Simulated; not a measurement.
# SiC (P6_3mc): ε∞ along the axis against strain, fitted and tested on a withheld row

System: SiC (P6_3mc), 4 C and 4 Si in the cell. From the study “SiC (P6_3mc): modes against biaxial strain in the (0001) plane, that of a and b”.

Method: DFT LDA, scalar-relativistic, plane waves, PAW; PAW set soft_1. Settings shared by all rows: cutoff 420 eV, 9×9×4 k-mesh. The PAW files were made for PBE; the program adapts parts of them to the functional of the run, but their partial waves stay those of PBE, an approximation that was not tested in this session. Only the zone centre was solved, so an instability at another wavevector cannot show here.

Stress is positive in compression; energies are extrapolated to zero smearing, and E0 is that at rest; the axis is the normal of the plane; the edges not held and the atoms are relaxed in each cell.

The table, with one value held back:

| strain (%) | ε∞ along the axis |
| --- | --- |
| -4 | 7.3862 |
| -3 | 7.3428 |
| -2 | 7.3071 |
| -1 | 7.2783 |
| 0 | ? |
| 1 | 7.2385 |
| 2 | 7.2260 |
| 3 | 7.2185 |
| 4 | 7.2154 |

Choose a law, fit it, and give the withheld ε∞ along the axis (strain = 0 %).

**Law.** No simple law fixes how ε∞ follows the strain; it is smooth while the state stays the same, so a cubic is fitted. In symbols, ε∞ = c0 + c1 x + c2 x² + c3 x³, x in %.

**Fit.** Least squares on 8 rows gives c0 = 7.25536, c1 = -0.01989, c2 = 0.0028314 and c3 = -9.1414e-5.

| strain (%) | computed | fit | computed − fit |
| --- | --- | --- | --- |
| -4 | 7.3862 | 7.38607 | 0.00013 |
| -3 | 7.3428 | 7.34298 | -0.00018 |
| -2 | 7.3071 | 7.30720 | -0.00010 |
| -1 | 7.2783 | 7.27817 | 0.00013 |
| 1 | 7.2385 | 7.23821 | 0.00029 |
| 2 | 7.2260 | 7.22617 | -0.00017 |
| 3 | 7.2185 | 7.21870 | -0.00020 |
| 4 | 7.2154 | 7.21525 | 0.00015 |

At zero strain ε∞ changes by -0.274 % for each percent of strain.

**Prediction.** At strain = 0 % the law predicts 7.25536. The computed value is 7.2554, within one unit of its last digit of the prediction. The row lies between fitted rows, so this is an interpolation. The miss is of the size of the rounding of the printed values.

Measured cost of this study's runs, whether or not they are used above (LDA, SiC, 8 atoms, k-mesh 9×9×4, cutoff 420 eV), all on 8 threads of Arm Neoverse N1, shared host:

| run | runs | wall time |
| --- | --- | --- |
| cell relaxation | 10 | 7.9 to 14 s each |
| DFPT phonons | 9 | 61 to 69 s each |

[Hosts, paths, dates, database ids (printed as entryN), source tags and the programs' standing remarks are cut or masked in the printed files.]
